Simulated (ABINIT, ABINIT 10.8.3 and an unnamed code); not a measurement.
## GeS (Pnma): one GW calculation in two programs

Aim: repeat a many-body step on GeS (Pnma) in a second program.

Calculated with ABINIT 10.8.3 and the unnamed code; PBE and many-body steps on it, plane waves.

### Step 1. The starting structure

The structure is orthorhombic, space group Pnma (No. 62). The conventional cell has a = 10.481 Å, b = 3.646 Å, c = 4.299 Å, α = 90.00°, β = 90.00°, γ = 90.00°. Ge has 3 S at 2.44 to 2.45 Å nearest. Nearest to S lie 3 Ge at 2.44 to 2.45 Å. Farther neighbours and most contacts between anions are not listed.

Coordinates:

```cif
data_structure
_symmetry_space_group_name_H-M 'P 1'
_symmetry_Int_Tables_number 1
_cell_length_a 10.4810
_cell_length_b 3.6460
_cell_length_c 4.2990
_cell_angle_alpha 90.000
_cell_angle_beta 90.000
_cell_angle_gamma 90.000
_cell_volume 164.28
loop_
_atom_site_label
_atom_site_type_symbol
_atom_site_fract_x
_atom_site_fract_y
_atom_site_fract_z
_atom_site_occupancy
Ge1 Ge 0.12210 0.25000 0.12770 1
Ge2 Ge 0.37790 0.75000 0.62770 1
Ge3 Ge 0.62210 0.25000 0.37230 1
Ge4 Ge 0.87790 0.75000 0.87230 1
S5 S 0.84950 0.25000 0.50230 1
S6 S 0.65050 0.75000 0.00230 1
S7 S 0.34950 0.25000 0.99770 1
S8 S 0.15050 0.75000 0.49770 1
```

The cell and positions come from the Crystallography Open Database and are kept as given unless a step says otherwise.

### Step 2. Empty states on the mesh, 1×4×4 mesh, 430 bands

This step: ABINIT 10.8.3; DFT, PBE, plane waves, norm-conserving pseudopotentials.

The sums over transitions need many empty states on a uniform mesh; this step solves for them.

The input, run.abi:

```
acell 3*1.0 Angstrom
rprim 
  10.481000000000 0.000000000000 0.000000000000
  0.000000000000 3.646000000000 0.000000000000
  0.000000000000 0.000000000000 4.299000000000
ntypat 2
znucl 32 16
natom 8
typat 1 1 1 1 2 2 2 2
xred 
  0.122100000000 0.250000000000 0.127700000000
  0.377900000000 0.750000000000 0.627700000000
  0.622100000000 0.250000000000 0.372300000000
  0.877900000000 0.750000000000 0.872300000000
  0.849500000000 0.250000000000 0.502300000000
  0.650500000000 0.750000000000 0.002300000000
  0.349500000000 0.250000000000 0.997700000000
  0.150500000000 0.750000000000 0.497700000000
pp_dirpath "pseudos"
pseudos "Ge.upf, S.upf"
ecut 56
ngkpt 1 4 4
nshiftk 1
shiftk 0 0 0
kptopt 1
chksymbreak 0
iscf -2
irdden 1
istwfk *1
nband 430
nbdbuf 38
tolwfr 1e-09
nstep 60
prtvol 0
indata_prefix "in"
outdata_prefix "out"
tmpdata_prefix "tmp"
```

Started as:

```sh
$ OMP_NUM_THREADS=1 mpirun -n 9 abinit run.abi > log
```

Numbers of over 12 decimals in the logs are rounded to 6 here.

The program printed:

```text
.Version 10.8.3 of ABINIT. v10.8.2 released Aug 2026.

 Symmetries : space group Pn m a (# 62); Bravais oP (primitive ortho.)
[... echo of the input left out ...]
== DATASET  1 ==================================================================
-   mpi_nproc: 9, omp_nthreads: 1 (-1 if OMP is not activated)

--- !DatasetInfo
iteration_state: {dtset: 1, }
dimensions: {natom: 8, nkpt: 9, mband: 430, nsppol: 1, nspinor: 1, nspden: 1, mpw: 22228, }
cutoff_energies: {ecut:  56.0, pawecutdg:  -1.0, }
[...]
3.39508    3.39909    3.40258    3.40273    3.40699    3.40877    3.41782    3.43397
   3.43446    3.44963    3.45008    3.45405    3.45805    3.46282    3.46952    3.47188
   3.47604    3.51023    3.53514    3.53822    3.53894    3.54219
 prteigrs : prtvol=0 or 1, do not print more k-points.

== END DATASET(S) ==============================================================
================================================================================

 -outvars: echo values of variables after computation  --------
            nband         430
             nkpt           9
          spgroup          62
 [... the other variables as echoed above ...]

 Calculation completed.
```

Hardware: 9 MPI ranks of Arm Neoverse V1, shared host.

This step gave:

| Property | Result |
| --- | --- |
| gap | 1.131 eV |
| k of the valence top | 0, 0, 0 |
| k of the conduction bottom | 0, 0, 0 |
| least direct gap | 1.131 eV |
| k points computed | 9 |
| lowest point of the top converged band, above the valence top | 83.2924 eV |

On this mesh the gap is 1.131 eV.

The density comes from a self-consistent run that is not shown.

### Step 3. Screening, 1×4×4 mesh, 193 bands, screening to 141.5 eV

The RPA dielectric matrix is built and inverted for each q.

This step: RPA screening on PBE, plane waves, norm-conserving pseudopotentials.

Changes to run.abi since step 2:

```diff
@@ -26,10 +26,11 @@
 chksymbreak 0
-iscf -2
-irdden 1
 istwfk *1
-nband 430
-nbdbuf 38
-tolwfr 1e-09
-nstep 60
-prtvol 0
+occopt 1
+irdwfk 1
+optdriver 3
+nband 193
+ecuteps 5.2
+inclvkb 2
+awtr 1
+symchi 1
 indata_prefix "in"
```

Started as:

```sh
$ OMP_NUM_THREADS=1 mpirun -n 16 abinit run.abi > log
```

The program printed:

```text
.Version 10.8.3 of ABINIT. v10.8.2 released Aug 2026.

 Symmetries : space group Pn m a (# 62); Bravais oP (primitive ortho.)
[... echo of the input left out ...]
== DATASET  1 ==================================================================
-   mpi_nproc: 16, omp_nthreads: 1 (-1 if OMP is not activated)

--- !DatasetInfo
iteration_state: {dtset: 1, }
dimensions: {natom: 8, nkpt: 9, mband: 193, nsppol: 1, nspinor: 1, nspden: 1, mpw: 22228, }
cutoff_energies: {ecut:  56.0, pawecutdg:  -1.0, }
electrons: {nelect:   1.12000000E+02, charge:   0.00000000E+00, occopt:   1.00000000E+00, tsmear:   1.00000000E-02, }

 SCREENING: Calculation of the susceptibility and dielectric matrices

 Based on a program developped by R.W. Godby, V. Olevano, G. Onida, and L. Reining.
 Incorporated in ABINIT by V. Olevano, G.-M. Rignanese, and M. Torrent.
.Using double precision arithmetic ; gwpc =  8

[... cell and pseudopotentials left out ...]
--------------------------------------------------------------------------------

 ==== K-mesh for the wavefunctions ====
 Number of points in the irreducible wedge :     9
[... list of points left out ...]
 Together with  8 symmetry operations and time-reversal symmetry
 yields    16 points in the full Brillouin Zone.

 ==== Q-mesh for the screening function ====
 Number of points in the irreducible wedge :     9
[... list of points left out ...]
 Together with  8 symmetry operations and time-reversal symmetry
 yields    16 points in the full Brillouin Zone.

 setmesh: FFT mesh size selected  =    90x   32x   36
          total number of points  =       103680

 vcoul_init : cutoff-mode = AUXILIARY_FUNCTION
 q-points for optical limit:   1
     1)      0.000010    0.000020    0.000030

- screening: taking advantage of time-reversal symmetry
- Maximum band index for partially occupied states nbvw = 56
- Remaining bands to be divided among processors   nbcw = 137
- Number of bands treated by each node ~8

 Number of electrons calculated from density =  112.0000; Expected =  112.0000
 average of density, n =  0.101026
 r_s =    1.3320
 omega_plasma =   30.6601 [eV]

 calculating chi0 at frequencies [eV] :
  1    0.000000E+00    0.000000E+00
  2    0.000000E+00    3.066005E+01

--------------------------------------------------------------------------------
  q-point number  1        q = ( 0.000000, 0.000000, 0.000000) [r.l.u.]
--------------------------------------------------------------------------------
[... chi0 elements left out ...]
 For q-point:  0.000010 0.000020 0.000030
  dielectric constant =  11.8234
  dielectric constant without local fields =  13.6745

  Average fulfillment of the sum rule on Im[epsilon] for q-point    1 :     33.95  [%]
[... wings left out ...]
  q-point number  2        q = ( 0.000000, 0.250000, 0.000000) [r.l.u.]
--------------------------------------------------------------------------------
[... chi0 elements left out ...]
  Average fulfillment of the sum rule on Im[epsilon] for q-point    2 :     35.22  [%]

 [... 7 further q-points ...]
```

Hardware: 16 MPI ranks.

Numbers from this step:

```yaml
eps_infinity_with_local_fields_on_this_mesh_along_the_program_s_q_direction: 11.82
the_same_without_local_fields: 13.67
plasma_frequency: 30.66 eV
plane_waves_in_the_screening_matrix: 635
```

Local fields lower ε∞ by 14 %. On a Γ-centred mesh this coarse the value itself is usually too large, while a short band sum pulls it down.

### Step 4. ABINIT, norm-conserving, Godby-Needs plasmon pole

The self-energy is evaluated for the states that the input lists, and the levels follow from it, in one-shot runs by the linearised quasiparticle equation.

This step: G0W0 on PBE, plane waves, norm-conserving pseudopotentials.

Changes to run.abi since step 3:

```diff
@@ -29,8 +29,15 @@
 irdwfk 1
-optdriver 3
+optdriver 4
 nband 193
+gwcalctyp 0
+ecutsigx 56
+symsigma 1
+nkptgw 1
+kptgw 
+  0.0000000000 0.0000000000 0.0000000000
+bdgw 
+  55 58
 ecuteps 5.2
-inclvkb 2
-awtr 1
-symchi 1
+irdscr 1
+ppmodel 1
 indata_prefix "in"
```

The program printed:

```text
.Version 10.8.3 of ABINIT. v10.8.2 released Aug 2026.

 Symmetries : space group Pn m a (# 62); Bravais oP (primitive ortho.)
[... echo of the input left out ...]
== DATASET  1 ==================================================================
-   mpi_nproc: 16, omp_nthreads: 1 (-1 if OMP is not activated)

--- !DatasetInfo
iteration_state: {dtset: 1, }
dimensions: {natom: 8, nkpt: 9, mband: 193, nsppol: 1, nspinor: 1, nspden: 1, mpw: 22228, }
cutoff_energies: {ecut:  56.0, pawecutdg:  -1.0, }
electrons: {nelect:   1.12000000E+02, charge:   0.00000000E+00, occopt:   1.00000000E+00, tsmear:   1.00000000E-02, }

 SIGMA: Calculation of the GW corrections

 Based on a program developped by R.W. Godby, V. Olevano, G. Onida, and L. Reining.
 Incorporated in ABINIT by V. Olevano, G.-M. Rignanese, and M. Torrent.
.Using double precision arithmetic ; gwpc =  8

[... cell and pseudopotentials left out ...]
--------------------------------------------------------------------------------

 ==== K-mesh for the wavefunctions ====
 Number of points in the irreducible wedge :     9
[... list of points left out ...]
 Together with  8 symmetry operations and time-reversal symmetry
 yields    16 points in the full Brillouin Zone.

 ==== Q-mesh for screening function ====
 Number of points in the irreducible wedge :     9
[... list of points left out ...]
 Together with  8 symmetry operations and time-reversal symmetry
 yields    16 points in the full Brillouin Zone.

 vcoul_init : cutoff-mode = AUXILIARY_FUNCTION
 q-points for optical limit:   1
     1)      0.000010    0.000020    0.000030
 setmesh: FFT mesh size selected  =   144x   50x   60
          total number of points  =       432000

 Number of electrons calculated from density =  112.0000; Expected =  112.0000
 average of density, n =  0.101026
 r_s =    1.3320
 omega_plasma =   30.6601 [eV]

 === KS Band Gaps ===
  >>>> For spin  1
   Minimum direct gap =   1.1306 [eV], located at k-point      :   0.0000  0.0000  0.0000
   Fundamental gap    =   1.1306 [eV], Top of valence bands at :   0.0000  0.0000  0.0000
                                       Bottom of conduction at :   0.0000  0.0000  0.0000
 SIGMA fundamental parameters:
 PLASMON POLE MODEL  1
 number of plane-waves for SigmaX                22179
 number of plane-waves for SigmaC and W            635
 number of plane-waves for wavefunctions         22179
 number of bands                                   193
 number of independent spin polarizations            1
 number of spinorial components                      1
 number of k-points in IBZ                           9
 number of q-points in IBZ                           9
 number of symmetry operations                       8
 number of k-points in BZ                           16
 number of q-points in BZ                           16
 number of frequencies for dSigma/dE                 9
 frequency step for dSigma/dE [eV]                0.25
 number of omega for Sigma on real axis              0
 max omega for Sigma on real axis  [eV]           0.00
 zcut for avoiding poles [eV]                     0.10

 EPSILON^-1 parameters (SCR file):
 dimension of the eps^-1 matrix on file            635
 dimension of the eps^-1 matrix used               635
 number of plane-waves for wavefunctions         22179
 number of bands                                   193
 number of q-points in IBZ                           9
 number of frequencies                               2
 number of real frequencies                          1
 number of imag frequencies                          1

 matrix elements of self-energy operator (all in [eV])

 Perturbative Calculation

--- !SelfEnergy_ee
iteration_state: {dtset: 1, }
kpoint     : [   0.000,    0.000,    0.000, ]
spin       : 1
KS_gap     :    1.131
QP_gap     :    1.691
Delta_QP_KS:    0.560
data: !SigmaeeData |
     Band     E0 <VxcDFT>   SigX SigC(E0)      Z dSigC/dE  Sig(E)    E-E0       E
       55   4.583 -12.823 -15.086   1.950   0.774  -0.292 -13.065  -0.242   4.341
       56   5.423 -13.494 -15.302   1.641   0.775  -0.290 -13.624  -0.130   5.293
       57   6.554 -11.378  -7.293  -3.543   0.794  -0.259 -10.948   0.430   6.984
       58   8.008 -11.105  -6.965  -3.637   0.795  -0.258 -10.705   0.400   8.408

== END DATASET(S) ==============================================================
================================================================================

 -outvars: echo values of variables after computation  --------
           etotal      0.0000000000E+00
            nband         193
             nkpt           9
          spgroup          62
 [... the other variables as echoed above ...]

 Calculation completed.
```

This step gave:

| Item | Value |
| --- | --- |
| G0W0 gap on the points computed | 1.691 eV |
| starting gap on the mesh | 1.131 eV |
| k of the valence top | 0, 0, 0 |
| k of the conduction bottom | 0, 0, 0 |
| Z at the valence top | 0.775 |
| Z at the conduction bottom | 0.794 |
| least direct G0W0 gap on the computed points | 1.691 eV |

The gap on the mesh goes from 1.13 eV to 1.69 eV, a correction of +0.56 eV.

### Step 5. The unnamed code, norm-conserving, Godby-Needs plasmon pole

This step: unnamed code; G0W0 on PBE, plane waves, norm-conserving pseudopotentials.

Now the one-shot GW correction: screening in the RPA, then the self-energy of the levels asked for.

The input, input.yaml:

```yaml
crystal:
  lattice:
    - [10.481, 0.0, 0.0]
    - [0.0, 3.646, 0.0]
    - [0.0, 0.0, 4.299]
  atoms:
    - { symbol: Ge, position: [0.1221, 0.25, 0.1277] }
    - { symbol: Ge, position: [0.3779, 0.75, 0.6277] }
    - { symbol: Ge, position: [0.6221, 0.25, 0.3723] }
    - { symbol: Ge, position: [0.8779, 0.75, 0.8723] }
    - { symbol: S, position: [0.8495, 0.25, 0.5023] }
    - { symbol: S, position: [0.6505, 0.75, 0.0023] }
    - { symbol: S, position: [0.3495, 0.25, 0.9977] }
    - { symbol: S, position: [0.1505, 0.75, 0.4977] }
kpoints:
  mp_grid: { grid: [1, 4, 4] }
hamiltonian:
  xc: pbe
  pseudopotentials: { kind: nc, accuracy: stringent }
scf:
  occupations: { method: fixed }
gw:
  n_empty_bands: 137
  ecut_chi: 141.5
  qp_bands: [v2, c2]
  qp_kpoints: [[0.0, 0.0, 0.0]]
  screening: { model: godby_needs }
  pair_densities: pseudo
  plasmon_pole_fit_frequency: 30.6601
basis:
  ecutwfc: 1523.84
```

Started as:

```sh
$ dft run input.yaml --threads 16 --pin off --max-ram 29491MiB --backend cpu --events-out ev --progress --plain --runs-dir out
```

The program printed:

```text
Warning: basis.ecutwfc = 1523.84 eV is below the records' recommended 1687.105947 eV, and the density's cutoff is lower with it unless basis.ecutrho_ratio is high enough to keep the records' density cutoff: compare with a run at a higher cutoff
Engine: dft, aarch64-unknown-linux-gnu
Pseudopotentials: kind: nc
Pseudopotential: Ge, nc, valence charge 22, recommended cutoff 1687.105947 eV (normal), Ge.nc.paw (PseudoDojo's, or run here from an input of PseudoDojo's; its table is named by hamiltonian.pseudopotentials.accuracy)
Pseudopotential: S, nc, valence charge 6, recommended cutoff 770 eV (normal), S.nc.paw (PseudoDojo's, or run here from an input of PseudoDojo's; its table is named by hamiltonian.pseudopotentials.accuracy)
Functional definition: PBE
  parameter kappa = 0.804
  parameter beta = 0.066725
  exchange = pbe_x(kappa = kappa, mu = beta*pi^2/3)
  correlation = pbe_c(beta = beta)
Crystal: 8 atoms, lattice volume = 164.281 Å³
Basis set: ecut = 1523.84 eV, 22179 PW (Γ)
Bands: 68, of which v1, the nominal top of the filled ones, is band 56 counted from 1 (55 counted from 0)
Symmetry: 8 space group operations
Space group: Pnma (ITA 62), of the structure as read, at distance tolerance 5.5e-5 Å
k-points: 9 of 16
Non-local potential: Ge, projectors of the file, l = 0: 2, l = 1: 2, l = 2: 2
Non-local potential: S, projectors of the file, l = 0: 2, l = 1: 2, l = 2: 2
Initial density: superposition of atomic densities (chi_scale 0.1, normalization cell, long waves kept (reshape's long-wave potential 0.02 eV rms))
Initial wavefunctions: pseudopotential atomic-orbital guess
Functional: x = pbe(κ = 0.804, μ = 0.219515), c = pbe(β = 0.066725)
SCF iter   1: F=—  HF=-31637.858810 eV  |F-HF|=—  |Δ(HF+E_count)|=         —  Δρ=3.41e-2  dr2=1.46e0  ethr=3.10e-3  ⟨swp⟩=5.0  Hψ=1968  notcnv=0  defer=69
preconditioner: auto → Resta (q_TF=auto, 2.560 Å⁻¹)  ε∞=2.8  [insulator: Δε(μ)=1.172 eV  Ē_g=19.363 eV  n_scr=56 (ndim 8)  ℏωp=25.9 eV  f_vac=0.000  ε∞_Penn≈2.8]
SCF iter   2: F=—  HF=-31637.543238 eV  |F-HF|=—  |Δ(HF+E_count)|=   3.16e-1  Δρ=1.69e-2  dr2=3.70e-1  ethr=1.30e-3  ⟨swp⟩=2.2  Hψ=734  notcnv=0  defer=89
SCF iter   3: F=—  HF=-31637.507918 eV  |F-HF|=—  |Δ(HF+E_count)|=   3.53e-2  Δρ=3.57e-3  dr2=1.08e-2  ethr=3.30e-4  ⟨swp⟩=3.0  Hψ=1135  notcnv=0  defer=90
SCF iter   4: F=—  HF=-31637.510542 eV  |F-HF|=—  |Δ(HF+E_count)|=   2.62e-3  Δρ=1.41e-3  dr2=1.53e-3  ethr=9.64e-6  ⟨swp⟩=2.9  Hψ=982  notcnv=0  defer=90
SCF iter   5: F=—  HF=-31637.510414 eV  |F-HF|=—  |Δ(HF+E_count)|=   1.28e-4  Δρ=2.47e-4  dr2=6.82e-5  ethr=1.37e-6  ⟨swp⟩=2.1  Hψ=1018  notcnv=0  defer=90
SCF iter   6: F=—  HF=-31637.510479 eV  |F-HF|=—  |Δ(HF+E_count)|=   6.49e-5  Δρ=7.46e-5  dr2=6.82e-6  ethr=6.09e-8  ⟨swp⟩=2.3  Hψ=972  notcnv=0  defer=88
SCF iter   7: F=—  HF=-31637.510486 eV  |F-HF|=—  |Δ(HF+E_count)|=   6.60e-6  Δρ=1.16e-5  dr2=1.58e-7  ethr=6.09e-9  ⟨swp⟩=2.0  Hψ=738  notcnv=0  defer=89
SCF iter   8: F=-31637.510486 eV  HF=-31637.510486 eV  |F-HF|=2.49e-8  |Δ(HF+E_count)|=   2.30e-7  Δρ=5.28e-6  dr2=3.81e-8  ethr=8.93e-11  ⟨swp⟩=13.1  Hψ=2839  notcnv=0
SCF 1 converged in 8 iterations: F = -31637.510486 eV  dr2 = 3.81e-8
NSCF: frozen V_eff on 9 k-points
G₀W₀ screening: q 1/9
[... further progress lines ...]
NSCF: frozen V_eff on 1 k-points
NSCF: frozen V_eff on 1 k-points
[...]
SCF converged after 8 iterations
Free energy (F): -31637.510486 eV
Harris-Foulkes:  -31637.510486 eV  (|F-HF|=2.49e-8)
Internal energy: -31637.510486 eV  (E = F + TS)
E sigma→0 (E₀):  -31637.510486 eV
Fermi energy:    8.562048 eV
--- Per-component energies (eV) ---
  E_band       = -4212.672633
  E_kinetic    = 14985.087870
  E_local      = -35732.301176  (includes V_loc(G=0)·N_el)
  E_nonlocal   = -7675.984005
  E_hartree    = 13958.947767
  E_xc         = -3337.064952
  E_vxc        = -3707.394564  (∫ρ·V_xc dr)
  E_ewald      = -13836.195990
  E_smearing   = -0.000000  (= −TS)
  E_closure    = 0.000000  (closes the sum)
  Σ components = -31637.510486   (vs F -31637.510486, Δ=0.00e0)
--- Band table (eV; the first three rows and the last of 9) ---
  k-point 0: bands = [... 52 lower, 6.8989, 7.7010, 7.7222, 8.5620, 9.6708, 11.1340, 11.3445, 11.6145, ... 8 higher]
  k-point 1: bands = [... 52 lower, 6.9391, 7.5114, 8.3042, 8.4695, 10.0749, 10.4545, 11.0070, 11.3572, ... 8 higher]
  k-point 2: bands = [... 52 lower, 7.6014, 7.6014, 8.3664, 8.3664, 10.2908, 10.2908, 11.1496, 11.1496, ... 8 higher]
  k-point 8: bands = [... 52 lower, 6.3762, 6.3762, 7.1829, 7.1829, 11.7027, 11.7027, 11.8859, 11.8859, ... 8 higher]
--- G₀W₀: ω_p = 30.6601 eV, 16 q-points, 137 empty bands' worth ---
  eigenvalues of the whole cell's RPA ε∞ on this k-mesh (on a slab, of 1 + 4πα/V) = 11.4371, 12.2183, 24.2967; static W/v taken at q = 0 is 0.053953
  GN-PPA: 1718736/6307951 pairs with Re ω̃² < 0 across q-mesh
  bands read: the sum over 193 bands ends inside a degenerate multiplet in 5 slots, whose members it reads at an even weight; the widest, k=2: bands 193 to 194 (counted from 1) at 1/2 each
    ik  band        ε_KS         Σx   Σc(E_QP)       V_xc       Z   E_QP_lin       E_QP  E_QP is
     0    55      7.7222   -15.2190     2.1336   -12.8160  0.7704     7.4523     7.4528  root
     0    56      8.5620   -15.4335     1.7888   -13.4863  0.7721     8.4036     8.4038  root
     0    57      9.6708    -7.3078    -3.7377   -11.3820  0.7910    10.0079    10.0072  root
     0    58     11.1340    -6.9719    -3.8263   -11.1041  0.7921    11.4402    11.4399  root
```

Elapsed: 35 s, on 16 threads; peak memory 4.8 GiB.

The column dr2 measures how far the density is from self-consistency, as an energy; F and HF (Harris–Foulkes) agree once it is small.

This step gave:

```yaml
g0w0_gap_on_the_points_computed: 1.603 eV
starting_gap_on_the_mesh: 1.109 eV
z_at_the_valence_top: 0.7721
z_at_the_conduction_bottom: 0.7910
k_of_the_valence_top: 0, 0, 0
k_of_the_conduction_bottom: 0, 0, 0
gap_by_the_linearised_equation: 1.604 eV
```

Against G0W0 in ABINIT (1×4×4 mesh, 193 bands, screening to 141.5 eV, Godby-Needs plasmon pole), the gap moves by −0.088 eV.

(Part 1 of 2 ends here.)

[Paths, hosts, dates, memory and timing lines, banners, echoed tables and standing remarks are left out of the program output.]

[Logs are printed without paths, hosts, clocks, repeated set-up lines and the standing remarks that a program may print on its own settings, such as how far it seeks lower states.]

[Runs of the session that timed out or met a known fault of the program may be left out.]

[Hosts, paths, dates, database ids (printed as entryN), source tags and the programs' standing remarks are cut or masked in the printed files.]

[G0W0 gaps are taken among the corrected bands and points alone; a level outside them can change the order at an edge.]

[Where the unnamed code stands beside ABINIT at settings called matched, ABINIT's density can come from a denser mesh and the files from another edition; pairs whose starting gaps differed by over 0.03 eV were left out, so agreement reads better than it is.]
